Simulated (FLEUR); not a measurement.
## Collinear magnetic orders of CoTe with FLEUR

Does CoTe prefer parallel or opposed moments?

Method: PBEsol; all-electron FLAPW, Dirac cores, scalar-relativistic bands, in FLEUR MaX-R8.1.

This is a report of a sequence of runs, with most program output left out.

The database entry behind the starting cell differs from later determinations by our own check (0.1 to 0.3 % short, probably kX units), so it need not match the best structure at ambient conditions.

## (1) The structure

The structure is hexagonal, space group P6_3/mmc (No. 194). Conventional cell: a = 3.886 Å, b = 3.886 Å, c = 5.360 Å, α = 90.00°, β = 90.00°, γ = 120.00°. Nearest to Co lie 6 Te at 2.61 Å and 2 Co at 2.68 Å. Te has 6 Co at 2.61 Å nearest. Farther neighbours and most contacts between anions are not listed.

## (2) Order 1, typed as ferro ++

The parallel start comes first: it shows whether parallel moments hold.

inpgen writes inp.xml from crystal.txt; cutoffs, mixing, functional, smearing and local orbitals are then set in the file. The k list default-1 (kpts.xml, not shown) is a Γ-centred 6×6×6 mesh; where the ranks do not divide the number of points, some are split in two of half the weight.

Input file inp.xml:

```
<?xml version="1.0" encoding="UTF-8" standalone="no"?>
<fleurInput fleurInputVersion="0.39">
   <comment>
      CoTe
   </comment>
   <calculationSetup>
      <cutoffs Kmax="3.6" Gmax="10.8" GmaxXC="10.8" numbands="0"/>
      <scfLoop itmax="130" minDistance="0.00002" maxIterBroyd="15" imix="Anderson" alpha="0.05" precondParam="0.0" spinf="2.0" sdNocoIR="T"/>
      <coreElectrons ctail="T" frcor="F" kcrel="0" coretail_lmax="0"/>
      <xcFunctional name="PBEs" relativisticCorrections="F"/>
      <magnetism jspins="2"/>
      <soc l_soc="F" theta="0.0" phi="0.0" spav="F"/>
      <expertModes spex="0" secvar="F"/>
      <geometryOptimization l_f="F" forcealpha="1.0" forcemix="BFGS" epsdisp="0.00001" epsforce="0.00001"/>
      <ldaU l_linMix="F" mixParam="0.05" spinf="1.0"/>
   </calculationSetup>
   <cell>
      <bzIntegration valenceElectrons="66.0" mode="hist" fermiSmearingEnergy="0.00293995">
         <kPointListSelection listName="default-1"/>
         <xi:include xmlns:xi="http://www.w3.org/2001/XInclude" href="kpts.xml"> </xi:include>
      </bzIntegration>
      <xi:include xmlns:xi="http://www.w3.org/2001/XInclude" href="sym.xml"> </xi:include>
      <bulkLattice scale="1.0">
         <bravaisMatrix>
            <row-1>    7.3434757201955998     0.0000000000000000     0.0000000000000000</row-1>
            <row-2>   -3.6717378600977999     6.3596365257516565     0.0000000000000000</row-2>
            <row-3>    0.0000000000000000     0.0000000000000000    10.1289320278560009</row-3>
         </bravaisMatrix>
      </bulkLattice>
   </cell>
   <atomSpecies>
      <species name="Cobalt (Co3.000" element="Co" atomicNumber="27">
         <mtSphere radius="2.41" gridPoints="797" logIncrement="0.015"/>
         <atomicCutoffs lmax="10" lnonsphr="8"/>
         <electronConfig flipSpins="F">
            <coreConfig>(1s1/2) (2s1/2) (2p1/2) (2p3/2)</coreConfig>
            <valenceConfig>(3s1/2) (3p1/2) (3p3/2) (4s1/2) (3d3/2) (3d5/2)</valenceConfig>
            <stateOccupation state="(3d3/2)" spinUp="2.0" spinDown="0.8"/>
            <stateOccupation state="(3d5/2)" spinUp="3.0" spinDown="1.2"/>
         </electronConfig>
         <energyParameters s="4" p="4" d="3" f="4"/>
         <lo type="SCLO" l="0" n="3" eDeriv="0"/>
         <lo type="SCLO" l="1" n="3" eDeriv="0"/>
      </species>
      <species name="Tellurium (Te)" element="Te" atomicNumber="52">
         <mtSphere radius="2.41" gridPoints="797" logIncrement="0.016"/>
         <atomicCutoffs lmax="10" lnonsphr="8"/>
         <electronConfig flipSpins="F">
            <coreConfig>(1s1/2) (2s1/2) (2p1/2) (2p3/2) (3s1/2) (3p1/2) (3p3/2) (4s1/2) (3d3/2) (3d5/2) (4p1/2) (4p3/2)</coreConfig>
            <valenceConfig>(5s1/2) (4d3/2) (4d5/2) (5p1/2) (5p3/2)</valenceConfig>
            <stateOccupation state="(5p1/2)" spinUp="0.666667" spinDown="0.666667"/>
            <stateOccupation state="(5p3/2)" spinUp="1.333333" spinDown="1.333333"/>
         </electronConfig>
         <energyParameters s="5" p="5" d="5" f="4"/>
         <lo type="SCLO" l="2" n="4" eDeriv="0"/>
      </species>
   </atomSpecies>
   <atomGroups>
      <atomGroup species="Cobalt (Co3.000">
         <relPos label="                   1">.0000000000 .0000000000 .0000000000</relPos>
         <relPos label="                   2">.0000000000 .0000000000 1.000/2.000</relPos>
         <force calculate="T" relaxXYZ="TTT"/>
      </atomGroup>
      <atomGroup species="Tellurium (Te)">
         <relPos label="                   3">1.000/3.000 -1.000/3.000 1.000/4.000</relPos>
         <relPos label="                   4">-1.000/3.000 1.000/3.000 -1.000/4.000</relPos>
         <force calculate="T" relaxXYZ="TTT"/>
      </atomGroup>
   </atomGroups>
   <output dos="F" band="F" slice="F">
      <bandDOS minEnergy="-.5*Htr" maxEnergy="0.5*Htr" sigma="0.015" storeEVData="T"/>
      <plotting iplot="0" polar="F">
         <plot TwoD="T" vec1="  1.0  0.0  0.0" vec2="  0.0  1.0  0.0" vec3="  0.0  0.0  1.0" zero="  0.0  0.0  0.0" file="plot"/>
      </plotting>
      <moessbauerParams electricFieldGradient="F" isomerShift="F" coreHyperfine="F" valenceHyperfine="F"/>
   </output>
</fleurInput>
```

Input file crystal.txt:

```
CoTe
&input film=F cartesian=F /
3.88600000000  0.00000000000  0.00000000000
-1.94300000000  3.36537471910  0.00000000000
0.00000000000  0.00000000000  5.36000000000
1.8897261246
1.0 1.0 1.0

4
27 0.00000000000  0.00000000000  0.00000000000 : 3.000
27 0.00000000000  0.00000000000  0.50000000000 : 3.000
52 0.33333333333  0.66666666667  0.25000000000
52 0.66666666667  0.33333333333  0.75000000000

&kpt div1=6 div2=6 div3=6 gamma=T /
```

The run is started by

```console
OMP_NUM_THREADS=1 inpgen -f crystal.txt > inpgen.log  # inp.xml is then edited as shown
OMP_NUM_THREADS=1 mpirun -n 4 fleur_MPI > fleur.log
```

It took 39 s on 4 MPI ranks of Intel Xeon 6975P-C (Granite Rapids), shared host; peak memory 0.29 GiB.

The spin moment in the muffin-tin sphere vanishes on all atoms.

Numbers from this step:

```yaml
free_energy: -445520.5548 eV
program_s_band_gap_on_this_mesh_in_a_metal_only_a_level_spacing: 0.01738 eV
final_state: non-magnetic
```

After 38 cycles the seed has died away: no moment is left.

## (3) Run 2 (antiferro q=(0,1/2,0) +--+)

An opposed order shows whether neighbours prefer unlike signs.

The cell is doubled to 8 atoms to hold this order. The mesh is halved along the doubled vector, so that both cells sample the same points. The k list default-1 (kpts.xml, not shown) is a Γ-centred 6×3×6 mesh.

inp.xml, as its differences from that of step 2:

```diff
@@ -17,3 +17,3 @@
    <cell>
-      <bzIntegration valenceElectrons="66.0" mode="hist" fermiSmearingEnergy="0.00293995">
+      <bzIntegration valenceElectrons="132.0" mode="hist" fermiSmearingEnergy="0.00293995">
          <kPointListSelection listName="default-1"/>
@@ -25,3 +25,3 @@
             <row-1>    7.3434757201955998     0.0000000000000000     0.0000000000000000</row-1>
-            <row-2>   -3.6717378600977999     6.3596365257516565     0.0000000000000000</row-2>
+            <row-2>   -7.3434757201955998    12.7192730515033130     0.0000000000000000</row-2>
             <row-3>    0.0000000000000000     0.0000000000000000    10.1289320278560009</row-3>
@@ -39,2 +39,15 @@
             <stateOccupation state="(3d5/2)" spinUp="3.0" spinDown="1.2"/>
+         </electronConfig>
+         <energyParameters s="4" p="4" d="3" f="4"/>
+         <lo type="SCLO" l="0" n="3" eDeriv="0"/>
+         <lo type="SCLO" l="1" n="3" eDeriv="0"/>
+      </species>
+      <species name="Cobalt (Co-3.000" element="Co" atomicNumber="27">
+         <mtSphere radius="2.41" gridPoints="797" logIncrement="0.015"/>
+         <atomicCutoffs lmax="10" lnonsphr="8"/>
+         <electronConfig flipSpins="F">
+            <coreConfig>(1s1/2) (2s1/2) (2p1/2) (2p3/2)</coreConfig>
+            <valenceConfig>(3s1/2) (3p1/2) (3p3/2) (4s1/2) (3d3/2) (3d5/2)</valenceConfig>
+            <stateOccupation state="(3d3/2)" spinUp="0.8" spinDown="2.0"/>
+            <stateOccupation state="(3d5/2)" spinUp="1.2" spinDown="3.0"/>
          </electronConfig>
@@ -60,3 +73,8 @@
          <relPos label="                   1">.0000000000 .0000000000 .0000000000</relPos>
-         <relPos label="                   2">.0000000000 .0000000000 1.000/2.000</relPos>
+         <relPos label="                   4">.0000000000 1.000/2.000 1.000/2.000</relPos>
+         <force calculate="T" relaxXYZ="TTT"/>
+      </atomGroup>
+      <atomGroup species="Cobalt (Co-3.000">
+         <relPos label="                   2">.0000000000 1.000/2.000 .0000000000</relPos>
+         <relPos label="                   3">.0000000000 .0000000000 1.000/2.000</relPos>
          <force calculate="T" relaxXYZ="TTT"/>
@@ -64,4 +82,6 @@
       <atomGroup species="Tellurium (Te)">
-         <relPos label="                   3">1.000/3.000 -1.000/3.000 1.000/4.000</relPos>
-         <relPos label="                   4">-1.000/3.000 1.000/3.000 -1.000/4.000</relPos>
+         <relPos label="                   5">1.000/3.000 1.000/3.000 1.000/4.000</relPos>
+         <relPos label="                   6">1.000/3.000 -1.000/6.000 1.000/4.000</relPos>
+         <relPos label="                   7">-1.000/3.000 1.000/6.000 -1.000/4.000</relPos>
+         <relPos label="                   8">-1.000/3.000 -1.000/3.000 -1.000/4.000</relPos>
          <force calculate="T" relaxXYZ="TTT"/>
```

Input file crystal.txt:

```
CoTe
&input film=F cartesian=F /
3.88600000000  0.00000000000  0.00000000000
-3.88600000000  6.73074943820  0.00000000000
0.00000000000  0.00000000000  5.36000000000
1.8897261246
1.0 1.0 1.0

8
27 0.00000000000  0.00000000000  0.00000000000 : 3.000
27 0.00000000000  0.50000000000  0.00000000000 : -3.000
27 0.00000000000  0.00000000000  0.50000000000 : -3.000
27 0.00000000000  0.50000000000  0.50000000000 : 3.000
52 0.33333333338  0.33333333338  0.25000000000
52 0.33333333338  0.83333333338  0.25000000000
52 0.66666666662  0.16666666662  0.75000000000
52 0.66666666662  0.66666666662  0.75000000000

&kpt div1=6 div2=3 div3=6 gamma=T /
```

Run time: 7.4 min. Hardware: 4 MPI ranks; peak memory 0.74 GiB; 30 min of CPU time.

The spin moment in the muffin-tin sphere vanishes on all atoms.

This step gave:

- free energy: -891041.1096 eV
- program's band gap on this mesh (in a metal only a level spacing): 0.01738 eV
- final state: non-magnetic

It ends in the same state without moments as the first start; the 8.4e-5 meV a seeded atom between them is numerical noise.

## (4) Start 3: antiferro q=(0,1/2,1/2) +-+-

The cell is doubled to 8 atoms to hold this order. The mesh is halved along the doubled vector, so that both cells sample the same points.

inp.xml, as its differences from that of step 3:

```diff
@@ -26,3 +26,3 @@
             <row-2>   -7.3434757201955998    12.7192730515033130     0.0000000000000000</row-2>
-            <row-3>    0.0000000000000000     0.0000000000000000    10.1289320278560009</row-3>
+            <row-3>   -3.6717378600977999     6.3596365257516565    10.1289320278560009</row-3>
          </bravaisMatrix>
@@ -73,3 +73,3 @@
          <relPos label="                   1">.0000000000 .0000000000 .0000000000</relPos>
-         <relPos label="                   4">.0000000000 1.000/2.000 1.000/2.000</relPos>
+         <relPos label="                   3">.0000000000 -1.000/4.000 1.000/2.000</relPos>
          <force calculate="T" relaxXYZ="TTT"/>
@@ -78,3 +78,3 @@
          <relPos label="                   2">.0000000000 1.000/2.000 .0000000000</relPos>
-         <relPos label="                   3">.0000000000 .0000000000 1.000/2.000</relPos>
+         <relPos label="                   4">.0000000000 1.000/4.000 1.000/2.000</relPos>
          <force calculate="T" relaxXYZ="TTT"/>
@@ -82,6 +82,12 @@
       <atomGroup species="Tellurium (Te)">
-         <relPos label="                   5">1.000/3.000 1.000/3.000 1.000/4.000</relPos>
-         <relPos label="                   6">1.000/3.000 -1.000/6.000 1.000/4.000</relPos>
-         <relPos label="                   7">-1.000/3.000 1.000/6.000 -1.000/4.000</relPos>
-         <relPos label="                   8">-1.000/3.000 -1.000/3.000 -1.000/4.000</relPos>
+         <relPos label="                   5">1.000/3.000 5.000/24.000 1.000/4.000</relPos>
+         <force calculate="T" relaxXYZ="TTT"/>
+      </atomGroup>
+      <atomGroup species="Tellurium (Te)">
+         <relPos label="                   6">1.000/3.000 -7.000/24.000 1.000/4.000</relPos>
+         <force calculate="T" relaxXYZ="TTT"/>
+      </atomGroup>
+      <atomGroup species="Tellurium (Te)">
+         <relPos label="                   7">-1.000/3.000 -5.000/24.000 -1.000/4.000</relPos>
+         <relPos label="                   8">-1.000/3.000 7.000/24.000 -1.000/4.000</relPos>
          <force calculate="T" relaxXYZ="TTT"/>
```

Input file crystal.txt:

```
CoTe
&input film=F cartesian=F /
3.88600000000  0.00000000000  0.00000000000
-3.88600000000  6.73074943820  0.00000000000
-1.94300000000  3.36537471910  5.36000000000
1.8897261246
1.0 1.0 1.0

8
27 0.00000000000  0.00000000000  0.00000000000 : 3.000
27 0.00000000000  0.50000000000  0.00000000000 : -3.000
27 0.00000000000  0.75000000000  0.50000000000 : 3.000
27 0.00000000000  0.25000000000  0.50000000000 : -3.000
52 0.33333333330  0.20833333330  0.25000000000
52 0.33333333330  0.70833333330  0.25000000000
52 0.66666666660  0.79166666660  0.75000000000
52 0.66666666660  0.29166666660  0.75000000000

&kpt div1=6 div2=3 div3=6 gamma=T /
```

It took 9.7 min on 4 MPI ranks; peak memory 1.1 GiB.

The spin moment in the muffin-tin sphere vanishes on all atoms.

Numbers from this step:

```yaml
free_energy: -891041.1096 eV
program_s_band_gap_on_this_mesh_in_a_metal_only_a_level_spacing: 0.01738 eV
final_state: non-magnetic
```

It ends in the same state without moments as the first start; the 1.5e-4 meV a seeded atom between them is numerical noise.

## (5) Order 4, typed as no spin polarisation

A spinless run gives the zero against which the gain from the moments is read.

The k list default-1 (kpts.xml, not shown) is a Γ-centred 6×6×6 mesh.

Input file inp.xml:

```
<?xml version="1.0" encoding="UTF-8" standalone="no"?>
<fleurInput fleurInputVersion="0.39">
   <comment>
      CoTe
   </comment>
   <calculationSetup>
      <cutoffs Kmax="3.6" Gmax="10.8" GmaxXC="10.8" numbands="0"/>
      <scfLoop itmax="130" minDistance="0.00002" maxIterBroyd="15" imix="Anderson" alpha="0.05" precondParam="0.0" spinf="2.0" sdNocoIR="T"/>
      <coreElectrons ctail="T" frcor="F" kcrel="0" coretail_lmax="0"/>
      <xcFunctional name="PBEs" relativisticCorrections="F"/>
      <magnetism jspins="1"/>
      <soc l_soc="F" theta="0.0" phi="0.0" spav="F"/>
      <expertModes spex="0" secvar="F"/>
      <geometryOptimization l_f="F" forcealpha="1.0" forcemix="BFGS" epsdisp="0.00001" epsforce="0.00001"/>
      <ldaU l_linMix="F" mixParam="0.05" spinf="1.0"/>
   </calculationSetup>
   <cell>
      <bzIntegration valenceElectrons="66.0" mode="hist" fermiSmearingEnergy="0.00293995">
         <kPointListSelection listName="default-1"/>
         <xi:include xmlns:xi="http://www.w3.org/2001/XInclude" href="kpts.xml"> </xi:include>
      </bzIntegration>
      <xi:include xmlns:xi="http://www.w3.org/2001/XInclude" href="sym.xml"> </xi:include>
      <bulkLattice scale="1.0">
         <bravaisMatrix>
            <row-1>    7.3434757201955998     0.0000000000000000     0.0000000000000000</row-1>
            <row-2>   -3.6717378600977999     6.3596365257516565     0.0000000000000000</row-2>
            <row-3>    0.0000000000000000     0.0000000000000000    10.1289320278560009</row-3>
         </bravaisMatrix>
      </bulkLattice>
   </cell>
   <atomSpecies>
      <species name="Cobalt (Co)" element="Co" atomicNumber="27">
         <mtSphere radius="2.41" gridPoints="797" logIncrement="0.015"/>
         <atomicCutoffs lmax="10" lnonsphr="8"/>
         <electronConfig flipSpins="F">
            <coreConfig>(1s1/2) (2s1/2) (2p1/2) (2p3/2)</coreConfig>
            <valenceConfig>(3s1/2) (3p1/2) (3p3/2) (4s1/2) (3d3/2) (3d5/2)</valenceConfig>
            <stateOccupation state="(3d3/2)" spinUp="1.400000" spinDown="1.400000"/>
            <stateOccupation state="(3d5/2)" spinUp="2.100000" spinDown="2.100000"/>
         </electronConfig>
         <energyParameters s="4" p="4" d="3" f="4"/>
         <lo type="SCLO" l="0" n="3" eDeriv="0"/>
         <lo type="SCLO" l="1" n="3" eDeriv="0"/>
      </species>
      <species name="Tellurium (Te)" element="Te" atomicNumber="52">
         <mtSphere radius="2.41" gridPoints="797" logIncrement="0.016"/>
         <atomicCutoffs lmax="10" lnonsphr="8"/>
         <electronConfig flipSpins="F">
            <coreConfig>(1s1/2) (2s1/2) (2p1/2) (2p3/2) (3s1/2) (3p1/2) (3p3/2) (4s1/2) (3d3/2) (3d5/2) (4p1/2) (4p3/2)</coreConfig>
            <valenceConfig>(5s1/2) (4d3/2) (4d5/2) (5p1/2) (5p3/2)</valenceConfig>
            <stateOccupation state="(5p1/2)" spinUp="0.666667" spinDown="0.666667"/>
            <stateOccupation state="(5p3/2)" spinUp="1.333333" spinDown="1.333333"/>
         </electronConfig>
         <energyParameters s="5" p="5" d="5" f="4"/>
         <lo type="SCLO" l="2" n="4" eDeriv="0"/>
      </species>
   </atomSpecies>
   <atomGroups>
      <atomGroup species="Cobalt (Co)">
         <relPos label="                   1">.0000000000 .0000000000 .0000000000</relPos>
         <relPos label="                   2">.0000000000 .0000000000 1.000/2.000</relPos>
         <force calculate="T" relaxXYZ="TTT"/>
      </atomGroup>
      <atomGroup species="Tellurium (Te)">
         <relPos label="                   3">1.000/3.000 -1.000/3.000 1.000/4.000</relPos>
         <relPos label="                   4">-1.000/3.000 1.000/3.000 -1.000/4.000</relPos>
         <force calculate="T" relaxXYZ="TTT"/>
      </atomGroup>
   </atomGroups>
   <output dos="F" band="F" slice="F">
      <bandDOS minEnergy="-.5*Htr" maxEnergy="0.5*Htr" sigma="0.015" storeEVData="T"/>
      <plotting iplot="0" polar="F">
         <plot TwoD="T" vec1="  1.0  0.0  0.0" vec2="  0.0  1.0  0.0" vec3="  0.0  0.0  1.0" zero="  0.0  0.0  0.0" file="plot"/>
      </plotting>
      <moessbauerParams electricFieldGradient="F" isomerShift="F" coreHyperfine="F" valenceHyperfine="F"/>
   </output>
</fleurInput>
```

Input file crystal.txt:

```
CoTe
&input film=F cartesian=F /
3.88600000000  0.00000000000  0.00000000000
-1.94300000000  3.36537471910  0.00000000000
0.00000000000  0.00000000000  5.36000000000
1.8897261246
1.0 1.0 1.0

4
27 0.00000000000  0.00000000000  0.00000000000
27 0.00000000000  0.00000000000  0.50000000000
52 0.33333333333  0.66666666667  0.25000000000
52 0.66666666667  0.33333333333  0.75000000000

&kpt div1=6 div2=6 div3=6 gamma=T /
```

Wall time 12 s (4 MPI ranks); peak memory 0.26 GiB; 45 s of CPU time.

This step gave:

- free energy: -445520.5548 eV
- program's band gap on this mesh (in a metal only a level spacing): 0.01739 eV
- final state: non-magnetic (no spin polarisation)

It ends in the same state without moments as the first start; the 8.1e-4 meV a seeded atom between them is numerical noise.

## (6) Ranking

Free energies are divided by the number of seeded atoms, so that cells of unlike size compare. Wavevectors q in the names are fractions of the primitive cell's reciprocal vectors.

Orders:

```csv
start,final state,typed order kept,energy over the lowest (meV a seeded atom),largest sphere moment (μB),net moment (μB a primitive cell),mesh matched,CPU time (s)
ferro ++,non-magnetic,no,8.11e-4,0,0,yes,156.4
"antiferro q=(0,1/2,0) +--+",non-magnetic,no,8.95e-4,0,0,yes,1783
"antiferro q=(0,1/2,1/2) +-+-",non-magnetic,no,9.65e-4,0,0,yes,2334
no spin polarisation,non-magnetic,-,0,0,0,yes,45.06
```

## (7) Summary of results

```yaml
lowest_state_found: non-magnetic (typed no spin polarisation)
largest_site_spin_moment: 0 μB
```

What this shows: The lowest state carries no moment above 0.15 μB, and no start kept one. This is the lowest of 4 finished starts, no proof of the ground state.

[Logs and program files are shortened in this print: banners, set-up blocks, solver, clock and traceback lines can be left out without a mark of their own.]

[Logs are printed without paths, hosts, clocks, repeated set-up lines and the standing remarks that a program may print on its own settings, such as how far it seeks lower states.]

[Hosts, paths, dates, database ids (printed as entryN), source tags and the programs' standing remarks are cut or masked in the printed files.]

[Where a cell is said to come from a database of computed structures, the database is the Materials Project.]
